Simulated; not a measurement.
# Formation energy and levels of the substitutional impurity Na_Si in SiC (F-43m)

Wanted: the transition levels of a substitutional impurity in SiC (F-43m), from a cell of 54 host atoms with 1 Si taken out and 1 Na put in.

Calculated with an electronic-structure code; place-levels on r2SCAN runs: charge-transition levels and formation energies with image-charge correction and potential alignment at the atomic sites; PAW set soft_1.

**Measured values to reproduce.**

“Insight into the structural, elastic and electronic properties of a new orthorhombic 6O-SiC polytype” (2020, pmc:7200658) quotes from earlier work for SiC, cubic 3C zincblende (literature value): band gap (indirect gap) 2.4 eV [literature value; measurement temperature and method not stated].

## 1. The structure

The cell holds 54 atoms: 26 Si, 27 C and 1 Na. Its edges and angles: a = 9.242 Å, b = 9.242 Å, c = 9.242 Å, α = 60.0°, β = 60.0°, γ = 60.0°. It derives from SiC (space group F-43m). Nearest the centre at fractional (0.333, 0.667, 0.667): Na35 at 0.00 Å, C30 at 1.89 Å, C34 at 1.89 Å, C36 at 1.89 Å, C18 at 1.89 Å, Si25 at 3.08 Å, Si23 at 3.08 Å, Si13 at 3.08 Å.

Structure file:

```xyz
54
Lattice="0.0000 6.5349 6.5349 6.5349 0.0000 6.5349 6.5349 6.5349 0.0000" Properties=species:S:1:pos:R:3 pbc="T T T"
Si    0.0000    0.0000    0.0000
C     1.0891    1.0891    1.0891
Si    2.1783    2.1783    0.0000
C     3.2674    3.2674    1.0891
Si    4.3566    4.3566    0.0000
C     5.4457    5.4457    1.0891
Si    2.1783    0.0000    2.1783
C     3.2674    1.0891    3.2674
Si    4.3566    2.1783    2.1783
C     5.4457    3.2674    3.2674
Si    6.5349    4.3566    2.1783
C     7.6240    5.4457    3.2674
Si    4.3566    0.0000    4.3566
C     5.4457    1.0891    5.4457
Si    6.5349    2.1783    4.3566
C     7.6240    3.2674    5.4457
Si    8.7132    4.3566    4.3566
C     9.8023    5.4457    5.4457
Si    0.0000    2.1783    2.1783
C     1.0891    3.2674    3.2674
Si    2.1783    4.3566    2.1783
C     3.2674    5.4457    3.2674
Si    4.3566    6.5349    2.1783
C     5.4457    7.6240    3.2674
Si    2.1783    2.1783    4.3566
C     3.2674    3.2674    5.4457
Si    4.3566    4.3566    4.3566
C     5.4457    5.4457    5.4457
Si    6.5349    6.5349    4.3566
C     7.6240    7.6240    5.4457
Si    4.3566    2.1783    6.5349
C     5.4457    3.2674    7.6240
Si    6.5349    4.3566    6.5349
C     7.6240    5.4457    7.6240
Na    8.7132    6.5349    6.5349
C     9.8023    7.6240    7.6240
Si    0.0000    4.3566    4.3566
C     1.0891    5.4457    5.4457
Si    2.1783    6.5349    4.3566
C     3.2674    7.6240    5.4457
Si    4.3566    8.7132    4.3566
C     5.4457    9.8023    5.4457
Si    2.1783    4.3566    6.5349
C     3.2674    5.4457    7.6240
Si    4.3566    6.5349    6.5349
C     5.4457    7.6240    7.6240
Si    6.5349    8.7132    6.5349
C     7.6240    9.8023    7.6240
Si    4.3566    4.3566    8.7132
C     5.4457    5.4457    9.8023
Si    6.5349    6.5349    8.7132
C     7.6240    7.6240    9.8023
Si    8.7132    8.7132    8.7132
C     9.8023    9.8023    9.8023
```

Known beforehand: the electronic dielectric constant, 7.06, and the static one, 10.43, computed on the host (DFPT, PBEsol, on the r2SCAN cell), and a cell off the functional's own equilibrium shifts the ionic part.

The cell's shortest repeat is 9.2 Å.

## 2. Charge states

A transition level is the Fermi level at which two charge states cost the same, so each charge needs its own total energy, at its own relaxed structure.

Each atom starts 0.05 Å or so off its site in a random direction: a symmetric start keeps its symmetry, and would miss off-centre moves and Jahn–Teller distortions. Forces are taken on a 2×2×2 shifted mesh. The cell holds 2 electrons more than the neutral one, with a uniform background that keeps it neutral on the whole. The electron count is odd, so at least one spin is unpaired; this run locks the moment at 1 μB.

The sampling was tested on the host first: at the k-points planned (1x1x1 shifted 0.25 0.25 0.25) its energy lies 0.119 eV an atom from the dense-mesh value, so the final energies take a denser sampling.

One of the inputs; charge, spin and start change from state to state.

Contents of qm2_M1.relax/input.yaml:

```yaml
crystal:
  lattice:
    - [0.0, 2.17829624, 2.17829624]
    - [2.17829624, 0.0, 2.17829624]
    - [2.17829624, 2.17829624, 0.0]
  atoms:
    - { symbol: Si, position: [0.0, 0.0, 0.0] }
    - { symbol: C, position: [0.25, 0.25, 0.25] }
  supercell: [3, 3, 3]
  defects: [{ substitution: { at: 34, symbol: Na } }]
total_charge: -2
basis:
  ecutwfc: 500
  xc_grid: 2
hamiltonian:
  xc: r2scan
  pseudopotentials: { kind: paw, paw: { folder: soft_1 } }
kpoints:
  mp_grid: { grid: [2, 2, 2], shift: [0.5, 0.5, 0.5] }
magnetization:
  spin_polarized: true
  initial_magnetization: 1
  spin_locking: { lock_magnetization: hard }
scf:
  occupations: { method: fixed }
  max_iter: 80
output:
  forces: true
  charged_corrections: { epsilon: 7.06, static_epsilon: 10.43 }
relax:
  f_tol: 0.02
  max_steps: 80
  random_displacement: { amplitude: 0.05, seed: 7473 }
checkpoint:
  write: "../qm2_M1.relax.run"
  compress: false
  write_wavefunctions: true
  write_every: 100000
```

Launch:

```console
$ dft run input.yaml --threads 4 --pin off --max-ram 7536MiB --backend cpu --events-out ev --progress --plain --runs-dir out
```

The run of this state that the levels use, under r2SCAN:

Contents of qm2_M1.point/input.yaml:

```yaml
crystal:
  checkpoint: "../qm2_M1.relax.run"
  host: checkpoint
total_charge: -2
basis:
  ecutwfc: 500
  xc_grid: 2
hamiltonian:
  xc: r2scan
  pseudopotentials: { kind: paw, paw: { folder: soft_1 } }
kpoints:
  mp_grid: { grid: [2, 2, 2], shift: [0.5, 0.5, 0.5] }
magnetization:
  spin_polarized: true
  initial_magnetization: 1
  spin_locking: { lock_magnetization: hard }
scf:
  occupations: { method: fermi_dirac, width: 0.01 }
  max_iter: 80
output:
  forces: true
  eigenvalues: true
  charged_corrections:
    epsilon: 7.06
    static_epsilon: 10.43
    defect_position: [0.333333, 0.666667, 0.666667]
  eigenstates: { localisation: true }
  populations: true
  efg: {}
checkpoint:
  read: "../qm2_M1.relax.run"
  write: "../qm2_M1.point.run"
  compress: false
  write_wavefunctions: false
  write_every: 100000
```

Relaxations under r2SCAN at a 2×2×2 shifted mesh; times on 4 threads of Arm Neoverse V2, shared host:

| charge | moment (μB) | occupations | outcome | steps | largest displacement against the far atoms (Å) | time |
| --- | --- | --- | --- | --- | --- | --- |
| −2 | 1 | fixed | converged | 11 | 0.28 | 9.9 min |
| −1 | 0 | fixed | not converged | 4 | - | 4.6 min |
| −1 | 0 | fermi-dirac | converged | 6 | 0.28 | 2.8 min |
| −1 | 2 | fixed | converged | 5 | 0.27 | 4.6 min |
| 0 | 1 | fixed | converged | 8 | 0.33 | 6.4 min |
| 0 | 3 | fixed | converged | 6 | 0.30 | 4.7 min |
| +1 | 0 | fixed | converged | 6 | 0.34 | 2.3 min |
| +1 | 2 | fixed | converged | 8 | 0.35 | 6.6 min |

Single points under r2SCAN at a 2×2×2 shifted mesh; times on 4 threads of Arm Neoverse V2, shared host:

```
charge  moment (μB)  occupations    outcome  time
    −2            1  fermi-dirac  converged  84 s
    −1            0  fermi-dirac  converged  25 s
    −1            2  fermi-dirac  converged  45 s
     0            1  fermi-dirac  converged  46 s
     0            3  fermi-dirac  converged  46 s
    +1            0  fermi-dirac  converged  18 s
    +1            2  fermi-dirac  converged  43 s
```

Distances (Å) from Na35 to the nearest atoms after relaxation with r2SCAN:

```csv
charge,moment (μB),1.,2.,3.,4.,5.,6.
−2,1,C 2.14,C 2.14,C 2.14,C 2.14,Si 3.05,Si 3.06
−1,0,C 2.15,C 2.16,C 2.16,C 2.16,Si 3.08,Si 3.08
−1,2,C 2.16,C 2.16,C 2.16,C 2.16,Si 3.08,Si 3.08
0,1,C 2.17,C 2.18,C 2.18,C 2.18,Si 3.07,Si 3.08
0,3,C 2.17,C 2.17,C 2.18,C 2.18,Si 3.09,Si 3.09
+1,0,C 2.20,C 2.21,C 2.21,C 2.21,Si 3.09,Si 3.09
+1,2,C 2.20,C 2.20,C 2.20,C 2.21,Si 3.10,Si 3.10
```

## 3. Placing the levels, r2SCAN

A charged cell interacts with its images and the background, and its potential has another zero than the host's. place-levels removes the first by a point-charge model, screened by the static dielectric constant since the ions have relaxed around the charge, and the second by comparing potentials at atoms far from the defect.

The host is a run of the defect-free crystal in the same cutoffs, grids and k-points, so that basis and sampling errors cancel in part in the differences. The host is run in a cell of 2 atoms on a matching mesh. Its band edges are searched through the zone by a band path, so the gap is smaller than, or equal to, that on the mesh. Chemical potentials are energies per atom of Si (diamond) and Na (bcc), run with the same functional and cutoff.

Contents of levels.point.yaml:

```yaml
host:
  run: host.point.run
states: [qm2_M1.point.run, qm1.point.run, qm1_M2.point.run, q0_M1.point.run, q0_M3.point.run, qp1.point.run, qp1_M2.point.run]
geometry_from:
  qm2_M1.point.run: qm2_M1.relax.run
  qm1.point.run: qm1.relax_smeared.run
  qm1_M2.point.run: qm1_M2.relax.run
  q0_M1.point.run: q0_M1.relax.run
  q0_M3.point.run: q0_M3.relax.run
  qp1.point.run: qp1.relax.run
  qp1_M2.point.run: qp1_M2.relax.run
  host.point.run: host.relax.run
chemical_potentials:
  Si:
    energy: -639.06578
    dataset: <sha256 of the dataset>
  Na:
    energy: -1488.616329
    dataset: <sha256 of the dataset>
epsilon: 7.06
static_epsilon: 10.43
vertical:
  - { from: qm2_M1.point.run, to: qm2_M1.point_neutral.run }
  - { from: qm1.point.run, to: qm1.point_neutral.run }
  - { from: qm1_M2.point.run, to: qm1_M2.point_neutral.run }
  - { from: qp1.point.run, to: qp1.point_neutral.run }
  - { from: qp1_M2.point.run, to: qp1_M2.point_neutral.run }
```

Launch:

```console
$ dft place-levels levels.point.yaml -- --threads 4 --pin off --max-ram 7536MiB
```

Numbers of over 12 decimals in the logs are rounded to 6 here.

Log:

```text
[... repeated set-up lines and file paths are left out, and long positions are rounded to six places ...]
(+1/0) 0.315 eV above the valence edge, 1.395 eV under the conduction edge
(0/-1) 1.150 eV above the valence edge, 0.560 eV under the conduction edge
(-1/-2) 1.778 eV above the valence edge (+1.994 eV without the band-filling correction), in the conduction band
formation energy of charge +1: +6.754 eV with the Fermi level at the valence edge
formation energy of charge 0: +7.069 eV with the Fermi level at the valence edge
formation energy of charge -1: +8.219 eV with the Fermi level at the valence edge
formation energy of charge -2: +9.996 eV with the Fermi level at the valence edge
vertical -2 to 0: no energy, since no alignment is typed
  the change from vertical[0].from (qm2_M1.point.run) to vertical[0].to (qm2_M1.point_neutral.run): by its potential at epsilon 7.06 it stands at 0.381 0.731 0.742, with an rms radius of about 1.9 Å (1.3 1.1 0.9 Å across the planes of the cell's vectors); [...]
vertical -1 to 0: no energy, since no alignment is typed
  the change from vertical[1].from (qm1.point.run) to vertical[1].to (qm1.point_neutral.run): by its potential at epsilon 7.06 it stands at 0.396 0.692 0.730, with an rms radius of about 1.7 Å (0.8 1.3 0.8 Å across the planes of the cell's vectors); [...]
vertical -1 to 0: no energy, since no alignment is typed
  the change from vertical[2].from (qm1_M2.point.run) to vertical[2].to (qm1_M2.point_neutral.run): by its potential at epsilon 7.06 it stands at 0.352 0.737 0.737, with an rms radius of about 2.1 Å (1.5 1.0 1.0 Å across the planes of the cell's vectors); [...]
vertical +1 to 0: no energy, since no alignment is typed
[...]
of states[0] (qm2_M1.point.run): it parts from the run at its places by a charge that spreads by about 1.3 Å along one vector (1.3 Å or more is wide), by its potential at epsilon 7.06, taken for that of held ions (one typed too small widens it), where the [...]
  of states[5] (qp1.point.run): it parts from the run at its places by a charge that spreads by about 1.7 Å along one vector (1.3 Å or more is wide), by its potential at epsilon 7.06, taken for that of held ions (one typed too small widens it), where the cell [...]
  of states[3] (q0_M1.point.run): its alignment with the host at atomic sites is doubtful: the mean over the far sites moves by +0.0555 eV from their farther parts to their nearer, more than 0.05 eV. [...]
  of states[1] (qm1.point.run): its alignment with the host at atomic sites is doubtful: the mean over the far sites moves by +0.1629 eV from their farther parts to their nearer, more than 0.05 eV. [...]
  vertical[0].from (qm2_M1.point.run): levels filled in part (TS 0.001 eV): its energy is of no whole electron's
  of vertical[0].from (qm2_M1.point.run): stability_check_not_made; of the run under geometry_from: band_overlap_at_count; [...]
  of vertical[0].to (qm2_M1.point_neutral.run): stability_check_not_made
  vertical[1].from (qm1.point.run): levels filled in part (TS 0.020 eV): its energy is of no whole electron's
  of vertical[1].to (qm1.point_neutral.run): stability_check_not_made
  of vertical[2].from (qm1_M2.point.run): stability_check_not_made; [...]
  of vertical[2].to (qm1_M2.point_neutral.run): it set out from the moments of a save, which an earlier run chose (saved_moments_taken); seeded_moment_not_kept; stability_check_not_made
  of vertical[3].from (qp1.point.run): it parts from the run at its places by a charge that spreads by about 1.7 Å along one vector (1.3 Å or more is wide), by its potential at epsilon 7.06, taken for that of held ions (one typed too small widens it), where [...]
  of vertical[3].to (qp1.point_neutral.run): stability_check_not_made
  of vertical[4].from (qp1_M2.point.run): stability_check_not_made
  of vertical[4].to (qp1_M2.point_neutral.run): stability_check_not_made
```

The job ended after 0.62 s (4 threads of Arm Neoverse V2, shared host).

Levels between the charges placed, in eV above the valence top:

|  | gap (eV) | (+1/0) | (0/−1) | (−1/−2) |
| --- | --- | --- | --- | --- |
| r2SCAN | 1.71 | 0.32 | 1.15 | 1.78 |

Corrections by state:

```
charge  moment (μB)  image terms and alignment (eV)  band filling (eV)  ε used  over the lowest of its charge, as the program ranks them, band filling apart (eV)
    +1          2.0                           0.051                  -   10.43                                                                              0.000
     0          3.0                           0.000                  -       -                                                                              0.000
    −1          2.0                           0.356                  -   10.43                                                                              0.000
    −2          1.0                           1.117             -0.216   10.43                                                                              0.000
    +1          0.0                          -0.007                  -   10.43                                                                              0.074
     0          1.0                           0.000                  -       -                                                                              0.039
    −1          0.0                           0.372                  -   10.43                                                                              0.456
```

The charged structures listed were also run neutral, and place-levels reads from each pair, by the potential or the spins, how wide the charge is by which they differ; that can be the carrier of either run.

| charge | rms radius (Å) | spread where it is widest against the cell (Å) | wide from (Å) | reading |
| --- | --- | --- | --- | --- |
| +1 | 1.9 | 1.12 | 1.31 | narrow |
| −1 | 2.1 | 1.53 | 1.31 | wide |
| −2 | 1.9 | 1.32 | 1.31 | wide |

The neutral runs of these pairs need not share the spin of the lowest neutral state, and very wide values only mean spread over the cell.

From the program's caveats on the states, each cut to its opening words:

- charge +1 (2 μB): its alignment with the host at atomic sites is doubtful: the mean over the far sites moves by -0.0688 eV from their farther parts to their nearer, more than [...]
- charge +1 (2 μB), 0 (3 μB), −1 (2 μB), −2 (1 μB), 0 (1 μB): flagged: stability check not made
- charge 0 (3 μB): its alignment with the host at atomic sites is doubtful: the mean over the far sites moves by +0.0736 eV from their farther parts to their nearer, more than [...]
- charge −1 (2 μB): it parts from the run at its places by a charge that spreads by about 1.5 Å along one vector (1.3 Å or more is wide), by its potential at epsilon 7.06, taken [...]
- charge −1 (2 μB): its alignment with the host at atomic sites is doubtful: the mean over the far sites moves by +0.1844 eV from their farther parts to their nearer, more than [...]
- charge −2 (1 μB): it parts from the run at its places by a charge that spreads by about 1.3 Å along one vector (1.3 Å or more is wide), by its potential at epsilon 7.06, taken [...]
- charge −2 (1 μB): a band-filling correction moves a carrier to the host's band edge, which changes its energy by -0.216 eV
- charge −2 (1 μB): its alignment with the host at atomic sites is doubtful: the mean over the far sites moves by +0.3200 eV from their farther parts to their nearer, more than [...]
- charge +1: it parts from the run at its places by a charge that spreads by about 1.7 Å along one vector (1.3 Å or more is wide), by its potential at epsilon 7.06, taken [...]
- charge +1: its alignment with the host at atomic sites is doubtful: the mean over the far sites moves by -0.1696 eV from their farther parts to their nearer, more than [...]
- charge 0 (1 μB): its alignment with the host at atomic sites is doubtful: the mean over the far sites moves by +0.0555 eV from their farther parts to their nearer, more than [...]
- charge −1: its alignment with the host at atomic sites is doubtful: the mean over the far sites moves by +0.1629 eV from their farther parts to their nearer, more than [...]

Chemical potentials of the elements' reference phases, run alike. Formation energy by charge state (elemental references; gap 1.71 eV):

```csv
charge,at valence top (eV),at conduction bottom (eV),correction included (eV)
+1,6.75,8.46,0.05
0,7.07,7.07,0.00
−1,8.22,6.51,0.36
−2,10.00,6.58,0.90
```

```tsv
Fermi level (eV)	lowest formation energy (eV)
0.00	6.75
0.16	6.91
0.31	7.06
0.47	7.07
0.62	7.07
0.78	7.07
0.93	7.07
1.09	7.07
1.24	6.97
1.40	6.82
1.55	6.66
1.71	6.51
```

## 4. Outcome

```json
{"gap of the host": "1.71 eV (r2SCAN)", "level (plus 1/0)": "0.32 eV above the valence top", "level (0/minus 1)": "1.15 eV above the valence top", "level (minus 1/minus 2)": "1.78 eV above the valence top, past the conduction bottom (1.99 eV above the valence top without the band-filling term)", "lowest of the charges placed, just above the valence top (0.02 eV)": "+1", "lowest of the charges placed, just below the conduction bottom (0.02 eV)": "−1", "lowest formation energy at mid-gap of the charges run, elemental references": "7.07 eV"}
```

Of the charges placed (−2, −1, 0 and +1), the lowest changes at 0.32 eV (+1/0) and 1.15 eV (0/−1) above the valence top, in a gap of 1.71 eV. Charges above +1 were not placed, so these runs say nothing of levels that involve them. States placed: +1 at 2 μB and 0 μB; 0 at 3 μB and 1 μB; −1 at 2 μB and 0 μB; −2 at 1 μB. Other spin states or structures, where not listed, weren't placed. The program finds carriers beyond a band edge of the host and adds a band-filling term at charge −2 (-0.22 eV); steps to such a charge show no bound level, and a defect level inside a band would be read the same way. Na is taken at its element; compounds, which aren't counted here, bound the chemical potentials and would shift these formation energies. The program doubts the alignment of potentials for at least one state, a sign that the cell is small. Keep in mind: r2SCAN makes the gap too small and tends to spread out bound carriers.

Comparison with the measured values:

| quantity | measured | r2SCAN |
| --- | --- | --- |
| band gap (least gap of the host) (eV) | 2.4 | 1.71 (-0.69 eV) |

Measured values from pmc:7200658 (2020).

**Verdict.** The band gap is off by -0.69 eV: a clear miss. Local and semilocal functionals usually give gaps below the measured ones. Zero-point and thermal motion shift the measured gap.

[Logs are printed without paths, hosts, clocks, repeated set-up lines and the standing remarks that a program may print on its own settings, such as how far it seeks lower states.]

[Hosts, paths, dates, database ids (printed as entryN), source tags and the programs' standing remarks are cut or masked in the printed files.]

[Where a table of states has a column of steps, it counts the stored structures, which are thinned; the runs took as many ionic steps or more.]

[A defect's name tells the site on which it was built; relaxed atoms can leave that site.]

[For some hosts the program warned that the k-mesh of the response run may be too coarse for force constants and the static dielectric constant; such warnings are not shown here.]
